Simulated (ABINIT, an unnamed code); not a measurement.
# SiC (F-43m): one GW calculation in two programs, part 2 of 2

Wanted: a cross-check of GW on SiC (F-43m) between programs and kinds of potentials.

ABINIT 10.8.3.22 (patched build) and the unnamed code; PBE and many-body steps on it, plane waves. Known limits of the many-body steps: not at the basis limit.

So far. Step 3 (Screening, 6×6×6 mesh, 29 bands, screening to 141.5 eV): Local fields lower ε∞ by 8 %. Step 4 (ABINIT, norm-conserving, Godby-Needs plasmon pole): The gap on the mesh goes from 1.36 eV to 1.90 eV, a correction of +0.54 eV.

## Step 6: ABINIT, norm-conserving, contour deformation

This step: G0W0 on PBE, plane waves, norm-conserving pseudopotentials.

The input, run.abi:

```
acell 3*1.0 Angstrom
rprim 
  -0.000000000000 2.179000000000 2.179000000000
  2.179000000000 -0.000000000000 2.179000000000
  2.179000000000 2.179000000000 -0.000000000000
ntypat 2
znucl 14 6
natom 2
typat 1 2
xred 
  0.000000000000 0.000000000000 0.000000000000
  0.250000000000 0.250000000000 0.250000000000
pp_dirpath "pseudos"
pseudos "Si.upf, C.upf"
ecut 37
ngkpt 6 6 6
nshiftk 1
shiftk 0 0 0
kptopt 1
chksymbreak 0
istwfk *1
occopt 1
irdwfk 1
optdriver 4
nband 29
gwcalctyp 2
ecutsigx 37
symsigma 1
nkptgw 2
kptgw 
  0.0000000000 0.0000000000 0.0000000000
  0.5000000000 0.5000000000 0.0000000000
bdgw 
  2 8
  3 6
ecuteps 5.2
irdscr 1
indata_prefix "in"
outdata_prefix "out"
tmpdata_prefix "tmp"
```

Command:

```console
$ abinit run.abi > log
```

Numbers of over 12 decimals in the logs are rounded to 6 here.

The program printed:

```text
.Version 10.8.3.22 of ABINIT. v10.8.2 released Aug 2026.

 Symmetries : space group F-4 3 m (#216); Bravais cF (face-center cubic)
[... echo of the input left out ...]
== DATASET  1 ==================================================================
-   mpi_nproc: 1, omp_nthreads: -1 (-1 if OMP is not activated)

--- !DatasetInfo
iteration_state: {dtset: 1, }
dimensions: {natom: 2, nkpt: 16, mband: 29, nsppol: 1, nspinor: 1, nspden: 1, mpw: 1524, }
cutoff_energies: {ecut:  37.0, pawecutdg:  -1.0, }
electrons: {nelect:   8.00000000E+00, charge:   0.00000000E+00, occopt:   1.00000000E+00, tsmear:   1.00000000E-02, }

 SIGMA: Calculation of the GW corrections

 Based on a program developped by R.W. Godby, V. Olevano, G. Onida, and L. Reining.
 Incorporated in ABINIT by V. Olevano, G.-M. Rignanese, and M. Torrent.
.Using double precision arithmetic ; gwpc =  8

[... cell and pseudopotentials left out ...]
--------------------------------------------------------------------------------

 ==== K-mesh for the wavefunctions ====
 Number of points in the irreducible wedge :    16
[... list of points left out ...]
 Together with 24 symmetry operations and time-reversal symmetry
 yields   216 points in the full Brillouin Zone.

 ==== Q-mesh for screening function ====
 Number of points in the irreducible wedge :    16
[... list of points left out ...]
 Together with 24 symmetry operations and time-reversal symmetry
 yields   216 points in the full Brillouin Zone.

 vcoul_init : cutoff-mode = AUXILIARY_FUNCTION
 q-points for optical limit:   1
     1)      0.000010    0.000020    0.000030
 setmesh: FFT mesh size selected  =    32x   32x   32
          total number of points  =        32768

 Number of electrons calculated from density =    8.0000; Expected =    8.0000
[...]
number of omega for Sigma on real axis              0
 max omega for Sigma on real axis  [eV]           0.00
 zcut for avoiding poles [eV]                     0.10

 EPSILON^-1 parameters (SCR file):
 dimension of the eps^-1 matrix on file             65
 dimension of the eps^-1 matrix used                65
 number of plane-waves for wavefunctions          1459
 number of bands                                    29
 number of q-points in IBZ                          16
 number of frequencies                              24
 number of real frequencies                         16
 number of imag frequencies                          8

 matrix elements of self-energy operator (all in [eV])

 Perturbative Calculation

--- !SelfEnergy_ee
iteration_state: {dtset: 1, }
kpoint     : [   0.000,    0.000,    0.000, ]
spin       : 1
KS_gap     :    6.223
QP_gap     :    7.152
Delta_QP_KS:    0.929
data: !SigmaeeData |
     Band     E0 <VxcDFT>   SigX SigC(E0)      Z dSigC/dE  Sig(E)    E-E0       E
        2   6.835 -14.930 -17.579   2.466   0.791  -0.263 -15.074  -0.145   6.690
        2   0.000   0.000   0.000   0.000   0.000   0.000   0.000   0.000   0.000
        3   6.835 -14.930 -17.579   2.466   0.791  -0.263 -15.074  -0.145   6.690
[...]
--- !SelfEnergy_ee
iteration_state: {dtset: 1, }
kpoint     : [   0.500,    0.500,    0.000, ]
spin       : 1
KS_gap     :    4.553
QP_gap     :    5.514
Delta_QP_KS:    0.961
data: !SigmaeeData |
     Band     E0 <VxcDFT>   SigX SigC(E0)      Z dSigC/dE  Sig(E)    E-E0       E
[...]
6  11.168 -10.770  -5.961  -4.018   0.821  -0.218 -10.120   0.649  11.818
        6   0.000   0.000   0.000  -0.000   0.000   0.000  -0.000  -0.000  -0.000

== END DATASET(S) ==============================================================
================================================================================

 -outvars: echo values of variables after computation  --------
           etotal      0.0000000000E+00
            nband          29
             nkpt          16
          spgroup         216
 [... the other variables as echoed above ...]

 Calculation completed.
```

Hardware: 1 MPI rank of Arm Neoverse V2, shared host.

This step gave:

```
G0W0 gap on the points computed              : 1.954 eV
starting gap on the mesh                     : 1.361 eV
k of the valence top                         : 0, 0, 0
k of the conduction bottom                   : 0.5, 0.5, 0
Z at the valence top                         : 0.791
Z at the conduction bottom                   : 0.818
least direct G0W0 gap on the computed points : 5.514 eV
```

Against G0W0 in ABINIT (6×6×6 mesh, 29 bands, screening to 141.5 eV, Godby-Needs plasmon pole), the gap moves by +0.052 eV.

## Step 7: unnamed code, norm-conserving, Godby-Needs plasmon pole

This step: unnamed code; G0W0 on PBE, plane waves, norm-conserving pseudopotentials.

Now the one-shot GW correction: screening in the RPA, then the self-energy of the levels asked for.

The input, input.yaml:

```yaml
crystal:
  lattice:
    - [0.0, 2.179, 2.179]
    - [2.179, 0.0, 2.179]
    - [2.179, 2.179, 0.0]
  atoms:
    - { symbol: Si, position: [0.0, 0.0, 0.0] }
    - { symbol: C, position: [0.25, 0.25, 0.25] }
kpoints:
  mp_grid: { grid: [6, 6, 6] }
hamiltonian:
  xc: pbe
  pseudopotentials: { kind: nc, accuracy: standard }
scf:
  occupations: { method: fixed }
gw:
  n_empty_bands: 25
  ecut_chi: 141.5
  qp_bands: [v2, c2]
  qp_kpoints: [[0.0, 0.0, 0.0], [0.5, 0.5, 0.0]]
  screening: { model: godby_needs }
  pair_densities: pseudo
  plasmon_pole_fit_frequency: 23.0888
basis:
  ecutwfc: 1006.82
```

Command:

```console
$ dft run input.yaml --threads 1 --pin off --max-ram 1382MiB --backend cpu --events-out ev --progress --plain --runs-dir out
```

The program printed:

```text
Warning: basis.ecutwfc = 1006.82 eV is below the records' recommended 1115.666836 eV, and the density's cutoff is lower with it unless basis.ecutrho_ratio is high enough to keep the records' density cutoff: compare with a run at a higher cutoff
Engine: dft, aarch64-unknown-linux-gnu
Pseudopotentials: kind: nc
Pseudopotential: Si, nc, valence charge 4, recommended cutoff 489.804952 eV (normal), Si.nc.paw (PseudoDojo's, or run here from an input of PseudoDojo's; its table is named by hamiltonian.pseudopotentials.accuracy)
Pseudopotential: C, nc, valence charge 4, recommended cutoff 1115.666836 eV (normal), C.nc.paw (PseudoDojo's, or run here from an input of PseudoDojo's; its table is named by hamiltonian.pseudopotentials.accuracy)
Functional definition: PBE
  parameter kappa = 0.804
  parameter beta = 0.066725
  exchange = pbe_x(kappa = kappa, mu = beta*pi^2/3)
  correlation = pbe_c(beta = beta)
Crystal: 2 atoms, lattice volume = 20.692 Å³
Basis set: ecut = 1006.82 eV, 1459 PW (Γ)
Bands: 8, of which v1, the nominal top of the filled ones, is band 4 counted from 1 (3 counted from 0)
Symmetry: 24 space group operations
Space group: F-43m (ITA 216), of the structure as read, at distance tolerance 2.7e-5 Å
k-points: 16 of 216 (time reversal used)
Non-local potential: Si, projectors of the file, l = 0: 2, l = 1: 2, l = 2: 2
Non-local potential: C, projectors of the file, l = 0: 2, l = 1: 2
Initial density: superposition of atomic densities (chi_scale 0.1, normalization cell, long waves kept (reshape's long-wave potential 0.00 eV rms))
Initial wavefunctions: pseudopotential atomic-orbital guess
Functional: x = pbe(κ = 0.804, μ = 0.219515), c = pbe(β = 0.066725)
SCF iter   1: F=—  HF=-280.977572 eV  |F-HF|=—  |Δ(HF+E_count)|=         —  Δρ=1.41e-1  dr2=4.96e0  ethr=3.10e-3  ⟨swp⟩=4.8  Hψ=919  notcnv=0  defer=25
preconditioner: auto → none  [insulator: Δε(μ)=3.294 eV  Ē_g=14.752 eV  n_scr=0 (ndim 8)  ℏωp=23.1 eV  f_vac=0.000  ε∞_Penn≈3.4]
SCF iter   2: F=—  HF=-279.513620 eV  |F-HF|=—  |Δ(HF+E_count)|=    1.46e0  Δρ=4.81e-2  dr2=2.95e-1  ethr=3.10e-3  ⟨swp⟩=3.2  Hψ=424  notcnv=0  defer=27
SCF iter   3: F=—  HF=-279.447001 eV  |F-HF|=—  |Δ(HF+E_count)|=   6.66e-2  Δρ=1.93e-2  dr2=3.99e-2  ethr=3.10e-3  ⟨swp⟩=2.6  Hψ=243  notcnv=0  defer=28
SCF iter   4: F=—  HF=-279.445493 eV  |F-HF|=—  |Δ(HF+E_count)|=   1.51e-3  Δρ=1.22e-3  dr2=1.94e-4  ethr=4.98e-4  ⟨swp⟩=2.0  Hψ=162  notcnv=0  defer=27
SCF iter   5: F=—  HF=-279.445598 eV  |F-HF|=—  |Δ(HF+E_count)|=   1.05e-4  Δρ=2.23e-4  dr2=3.31e-6  ethr=2.43e-6  ⟨swp⟩=2.2  Hψ=213  notcnv=0  defer=27
SCF iter   6: F=—  HF=-279.445602 eV  |F-HF|=—  |Δ(HF+E_count)|=   4.87e-6  Δρ=3.87e-5  dr2=1.60e-7  ethr=1.25e-9  ⟨swp⟩=5.0  Hψ=711  notcnv=0
SCF iter   7: F=-279.445602 eV  HF=-279.445602 eV  |F-HF|=8.29e-10  |Δ(HF+E_count)|=   3.41e-8  Δρ=5.58e-6  dr2=3.56e-9  ethr=1.25e-9  ⟨swp⟩=2.0  Hψ=254  notcnv=0
SCF 1 converged in 7 iterations: F = -279.445602 eV  dr2 = 3.56e-9
NSCF: frozen V_eff on 16 k-points
G₀W₀ screening: q 1/16
[... further progress lines ...]
NSCF: frozen V_eff on 1 k-points
NSCF: frozen V_eff on 1 k-points
SCF converged after 7 iterations
Free energy (F): -279.445602 eV
Harris-Foulkes:  -279.445602 eV  (|F-HF|=8.29e-10)
Internal energy: -279.445602 eV  (E = F + TS)
E sigma→0 (E₀):  -279.445602 eV
Fermi energy:    9.502859 eV
--- Per-component energies (eV) ---
  E_band       = 28.834457
  E_kinetic    = 160.369001
  E_local      = -91.036155  (includes V_loc(G=0)·N_el)
  E_nonlocal   = 7.054926
  E_hartree    = 31.795023
  E_xc         = -102.844617
  E_vxc        = -111.142901  (∫ρ·V_xc dr)
  E_ewald      = -284.783780
  E_smearing   = -0.000000  (= −TS)
  E_closure    = 0.000000  (closes the sum)
  Σ components = -279.445602   (vs F -279.445602, Δ=0.00e0)
--- Band table (eV; the first three rows and the last of 16) ---
  k-point 0: bands = ["-5.9097", "9.5029", "9.5029", "9.5029", "15.7251", "16.8085", "16.8085", "16.8085"]
  k-point 1: bands = ["-5.3706", "7.1278", "9.1720", "9.1720", "15.8400", "17.3250", "17.3250", "17.8498"]
  k-point 2: bands = ["-3.8442", "3.3197", "8.6565", "8.6565", "15.1827", "17.1463", "17.1463", "19.4161"]
  k-point 15: bands = ["-0.7218", "2.2060", "4.9895", "5.1133", "13.4966", "16.6009", "20.3226", "21.7140"]
--- G₀W₀: ω_p = 23.0888 eV, 216 q-points, 25 empty bands' worth ---
  eigenvalues of the whole cell's RPA ε∞ on this k-mesh (on a slab, of 1 + 4πα/V) = 7.0947, 7.0947, 7.0947; static W/v taken at q = 0 is 0.140950
  GN-PPA: 210872/1333425 pairs with Re ω̃² < 0 across q-mesh
  bands read: the sum over 29 bands ends inside a degenerate multiplet in 3 slots, whose members it reads at an even weight; the widest, k=0: bands 28 to 30 (counted from 1) at 2/3 each
    ik  band        ε_KS         Σx   Σc(E_QP)       V_xc       Z   E_QP_lin       E_QP  E_QP is
     0     3      9.5029   -17.6111     2.5328   -14.9274  0.7955     9.3518     9.3520  root
     0     4      9.5029   -17.6111     2.5328   -14.9274  0.7955     9.3518     9.3520  root
     0     5     15.7251    -7.5426    -4.9103   -13.2129  0.7926    16.4890    16.4852  root
     0     6     16.8085    -5.8285    -4.8331   -11.3278  0.8073    17.4776    17.4748  root
    12     3      6.3092   -17.4739     3.3618   -13.5654  0.7840     5.7605     5.7625  root
    12     4      6.3092   -17.4739     3.3618   -13.5654  0.7840     5.7605     5.7625  root
    12     5     10.8590    -6.3744    -3.7047   -10.5069  0.8213    11.2876    11.2868  root
    12     6     13.8313    -5.9620    -4.1816   -10.7703  0.8240    14.4600    14.4580  root
```

Wall time 6.6 s (1 thread); peak memory 0.29 GiB.

Numbers from this step:

| Item | Value |
| --- | --- |
| G0W0 gap on the points computed | 1.935 eV |
| starting gap on the mesh | 1.356 eV |
| Z at the valence top | 0.7955 |
| Z at the conduction bottom | 0.8213 |
| k of the valence top | 0, 0, 0 |
| k of the conduction bottom | 0, -0.5, -0.5 |
| gap by the linearised equation | 1.936 eV |

Against G0W0 in ABINIT (6×6×6 mesh, 29 bands, screening to 141.5 eV, Godby-Needs plasmon pole), the gap moves by +0.033 eV.

## Step 8: unnamed code, PAW, contour deformation

This step: G0W0 on PBE, plane waves, PAW.

input.yaml, the sections that differ from step 7:

```yaml
hamiltonian:
  xc: pbe
gw:
  n_empty_bands: 25
  ecut_chi: 141.5
  qp_bands: [v2, c2]
  qp_kpoints: [[0.0, 0.0, 0.0], [0.5, 0.5, 0.0]]
  screening: { model: contour_deformation }
# crystal, kpoints, scf: as in step 7
# basis: removed
```

The program printed:

```text
[...]
Crystal: 2 atoms, lattice volume = 20.692 Å³
Basis set: ecut = 420 eV, 411 PW (Γ)
Bands: 8, of which v1, the nominal top of the filled ones, is band 4 counted from 1 (3 counted from 0)
Symmetry: 24 space group operations
[...]
k-points: 16 of 216 (time reversal used)
[...]
SCF iter   1: F=—  HF=-887.146399 eV  |F-HF|=—  |Δ(HF+E_count)|=         —  Δρ=1.82e-3  dr2=6.22e-4  ethr=1.77e-3  ⟨swp⟩=4.5  Hψ=898  notcnv=0  defer=23
[...]
SCF iter   6: F=-887.146516 eV  HF=-887.146516 eV  |F-HF|=2.16e-12  |Δ(HF+E_count)|=   2.44e-9  Δρ=2.30e-7  dr2=7.09e-12  ethr=1.46e-11  ⟨swp⟩=3.4  Hψ=661  notcnv=0
SCF 1 converged in 6 iterations: F = -887.146516 eV  dr2 = 7.09e-12
[...]
NSCF: frozen V_eff on 16 k-points
G₀W₀ screening: q 1/16
[... further progress lines ...]
[...]
SCF converged after 6 iterations
Free energy (F): -887.146516 eV
[...]
Internal energy: -887.146516 eV  (E = F + TS)
E sigma→0 (E₀):  -887.146516 eV
Fermi energy:    9.487149 eV
[...]
--- Band table (eV; the first three rows and the last of 16) ---
[...]
--- G₀W₀: contour deformation, 6 samples at zero and on the imaginary axis and 2 off it, 216 q-points, 25 empty bands' worth ---
[...]
0     3      9.4871   -18.3487     2.4805   -15.7263  0.7918     9.3452     9.3454  root
     0     4      9.4871   -18.3487     2.4805   -15.7263  0.7918     9.3452     9.3454  root
     0     5     15.6996    -9.6213    -4.8856   -15.4181  0.7832    16.6198    16.6108  root
     0     6     16.7903    -8.0579    -4.8257   -13.8556  0.7997    17.7714    17.7623  root
    12     3      6.2987   -18.5907     3.3405   -14.7968  0.7716     5.8428     5.8453  root
    12     4      6.2987   -18.5907     3.3405   -14.7968  0.7716     5.8428     5.8453  root
    12     5     10.8405    -7.1389    -3.6960   -11.3461  0.8192    11.3532    11.3517  root
    12     6     13.8070    -7.4324    -4.1482   -12.3162  0.8220    14.5462    14.5426  root
```

The job ended after 3.4 s (1 thread; peak memory 0.25 GiB).

Numbers from this step:

```
G0W0 gap on the points computed : 2.006 eV
starting gap on the mesh        : 1.353 eV
Z at the valence top            : 0.7918
Z at the conduction bottom      : 0.8192
k of the valence top            : 0, 0, 0
k of the conduction bottom      : 0, -0.5, -0.5
gap by the linearised equation  : 2.008 eV
```

Against G0W0 in ABINIT (6×6×6 mesh, 29 bands, screening to 141.5 eV, contour deformation), the gap moves by +0.052 eV.

## Step 9: unnamed code, norm-conserving, contour deformation

This step: G0W0 on PBE, plane waves, norm-conserving pseudopotentials.

Changes to input.yaml since step 8:

```diff
@@ -12,2 +12,3 @@
   xc: pbe
+  pseudopotentials: { kind: nc, accuracy: standard }
 scf:
@@ -20 +21,4 @@
   screening: { model: contour_deformation }
+  pair_densities: pseudo
+basis:
+  ecutwfc: 1006.82
```

The program printed:

```text
[...]
Crystal: 2 atoms, lattice volume = 20.692 Å³
Basis set: ecut = 1006.82 eV, 1459 PW (Γ)
Bands: 8, of which v1, the nominal top of the filled ones, is band 4 counted from 1 (3 counted from 0)
Symmetry: 24 space group operations
[...]
k-points: 16 of 216 (time reversal used)
[...]
0     5     15.7251    -7.5426    -4.9189   -13.2129  0.7806    16.4826    16.4766  root
     0     6     16.8085    -5.8285    -4.8486   -11.3278  0.7970    17.4633    17.4593  root
    12     3      6.3092   -17.4739     3.3659   -13.5654  0.7702     5.7630     5.7666  root
    12     4      6.3092   -17.4739     3.3659   -13.5654  0.7702     5.7630     5.7666  root
    12     5     10.8590    -6.3744    -3.7027   -10.5069  0.8180    11.2898    11.2888  root
    12     6     13.8313    -5.9620    -4.1786   -10.7703  0.8205    14.4636    14.4610  root
[key lines of the parts left out:]
SCF converged after 7 iterations
Free energy (F): -279.445602 eV
Fermi energy:    9.502859 eV
```

Run time: 7.2 s. Hardware: 1 thread; peak memory 0.25 GiB.

This step gave:

```
G0W0 gap on the points computed : 1.964 eV
starting gap on the mesh        : 1.356 eV
k of the valence top            : 0, 0, 0
k of the conduction bottom      : 0, -0.5, -0.5
gap by the linearised equation  : 1.965 eV
```

Against G0W0 in ABINIT (6×6×6 mesh, 29 bands, screening to 141.5 eV, contour deformation), the gap moves by +0.010 eV.

## Step 10: Side by side

Times are wall times on the hardware named with each run, good to a factor of about two.

```csv
run,mesh,bands,screening cutoff (eV),DFT gap (eV),gap on the mesh (eV),direct (eV),ε∞ used,time
"ABINIT, norm-conserving, Godby-Needs plasmon pole",6×6×6,29,141.5,1.361,1.902,5.500,7.09,-
"ABINIT, norm-conserving, contour deformation",6×6×6,29,141.5,1.361,1.954,5.514,7.10,-
"unnamed code, norm-conserving, Godby-Needs plasmon pole",6×6×6,29,141.5,1.356,1.935,-,7.09,6.6 s
"unnamed code, PAW, contour deformation",6×6×6,29,141.5,1.353,2.006,-,7.14,3.4 s
"unnamed code, norm-conserving, contour deformation",6×6×6,29,141.5,1.356,1.964,-,7.09,7.2 s
```

## Step 11: What came out

- ABINIT, norm-conserving, Godby-Needs plasmon pole: 1.902 eV
- ABINIT, norm-conserving, contour deformation: 1.954 eV
- unnamed code, norm-conserving, Godby-Needs plasmon pole: 1.935 eV
- unnamed code, PAW, contour deformation: 2.006 eV
- unnamed code, norm-conserving, contour deformation: 1.964 eV
- known limits: not at the basis limit

What this shows: unnamed code, norm-conserving, Godby-Needs plasmon pole lies +0.033 eV from ABINIT, norm-conserving, Godby-Needs plasmon pole; the starts differ by −0.005 eV and the shifts by +0.038 eV. The unnamed code, PAW, contour deformation lies +0.052 eV from ABINIT, norm-conserving, contour deformation; the starts differ by −0.008 eV and the shifts by +0.060 eV. The unnamed code, norm-conserving, contour deformation lies +0.010 eV from ABINIT, norm-conserving, contour deformation; the starts differ by −0.005 eV and the shifts by +0.015 eV. Rows with PAW differ in potentials and in the treatment of core-valence exchange; only pairs with norm-conserving files and the same frequency model test the programs themselves. The unnamed code builds its density on the GW mesh itself and its time holds the whole chain; ABINIT read a density from a denser mesh. Bands and cutoff are finite, so the gap is not at the basis limit. The miss can reach some tenths of an eV and take either sign; the mesh is an error of its own. In the G0W0 runs levels were corrected at 2 k points alone, so a gap called «on the mesh» is the least over those, and an edge elsewhere would be missed.

[Paths, hosts, dates, memory and timing lines, banners, echoed tables and standing remarks are left out of the program output.]

[Logs are printed without paths, hosts, clocks, repeated set-up lines and the standing remarks that a program may print on its own settings, such as how far it seeks lower states.]

[Runs of the session that timed out or met a known fault of the program may be left out.]

[Hosts, paths, dates, database ids (printed as entryN), source tags and the programs' standing remarks are cut or masked in the printed files.]

[G0W0 gaps are taken among the corrected bands and points alone; a level outside them can change the order at an edge.]

[Where the unnamed code stands beside ABINIT at settings called matched, ABINIT's density can come from a denser mesh and the files from another edition; pairs whose starting gaps differed by over 0.03 eV were left out, so agreement reads better than it is.]
